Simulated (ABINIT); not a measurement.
Two runs on SiO2 (P6_422).

```xyz
9
Lattice="5.0605 0.0000 0.0000 -2.5303 4.3825 0.0000 0.0000 0.0000 5.5414" Properties=species:S:1:pos:R:3 pbc="T T T"
Si   -1.2651    2.1913    1.8471
Si    1.2651    2.1913    3.6942
Si    2.5303    0.0000    0.0000
O     0.9468    3.4683    4.6178
O     2.5303    2.5541    2.7707
O     3.4770    0.9142    0.9236
O     1.5835    0.9142    4.6178
O     0.0000    1.8284    2.7707
O    -0.9468    3.4683    0.9236
```

The cell and positions are those that the Materials Project relaxed with its own functionals (PBE, PBE+U or r2SCAN), kept fixed.

The first (ABINIT, G0W0 on LDA, norm-conserving files, 3×3×2 mesh, 216 bands, screening to 106.1 eV, Godby-Needs plasmon pole) moved the gap on the mesh from 5.50 eV to 8.44 eV.

**Question.** What gap does the second give (ABINIT, G0W0 on LDA, norm-conserving files, 3×3×2 mesh, 216 bands, screening to 106.1 eV, contour deformation)?

8.45 eV, that is +0.01 eV from the first. These two treatments agree here; that need not hold for other pole counts or grids.

The 3×3×2 mesh is coarse for this cell, which bears on the long-range parts of exchange and screening.

Wall times in the study that this comes from, which may hold more runs than are used here (ABINIT, LDA, SiO2, 9 atoms, cutoff 36 Ha), on shared hosts:

| run | k-mesh | bands | screening cutoff | frequencies | hardware | wall time |
| --- | --- | --- | --- | --- | --- | --- |
| SCF | 6×6×4 | – | – | – | 8 MPI ranks of Arm Neoverse V2 | 39 s |
| states at fixed density | 3×3×2 | 236 | – | – | 6 MPI ranks of Arm Neoverse V2 | 87 s |
| screening | 3×3×2 | 216 | 3.9 Ha | plasmon pole | 8 MPI ranks of Arm Neoverse V2 | 67 s |
| G0W0 self-energy | 3×3×2 | 216 | 3.9 Ha | plasmon pole | 8 MPI ranks of Arm Neoverse V2 | 2.4 min |
| screening | 3×3×2 | 216 | 3.9 Ha | – | 8 MPI ranks of Arm Neoverse V2 | 84 s |
| G0W0 self-energy | 3×3×2 | 216 | 3.9 Ha | contour deformation | 8 MPI ranks of Arm Neoverse V2 | 1.9 min |

Each time is that of one step. Some steps read the files of earlier runs, which need not all be listed here.

[Paths, hosts, dates, memory and timing lines, banners, echoed tables and standing remarks are left out of the program output.]

[Logs are printed without paths, hosts, clocks, repeated set-up lines and the standing remarks that a program may print on its own settings, such as how far it seeks lower states.]

[Runs of the session that timed out or met a known fault of the program may be left out.]

[Hosts, paths, dates, database ids (printed as entryN), source tags and the programs' standing remarks are cut or masked in the printed files.]

[G0W0 gaps are taken among the corrected bands and points alone; a level outside them can change the order at an edge.]

[Where the unnamed code stands beside ABINIT at settings called matched, ABINIT's density can come from a denser mesh and the files from another edition; pairs whose starting gaps differed by over 0.03 eV were left out, so agreement reads better than it is.]
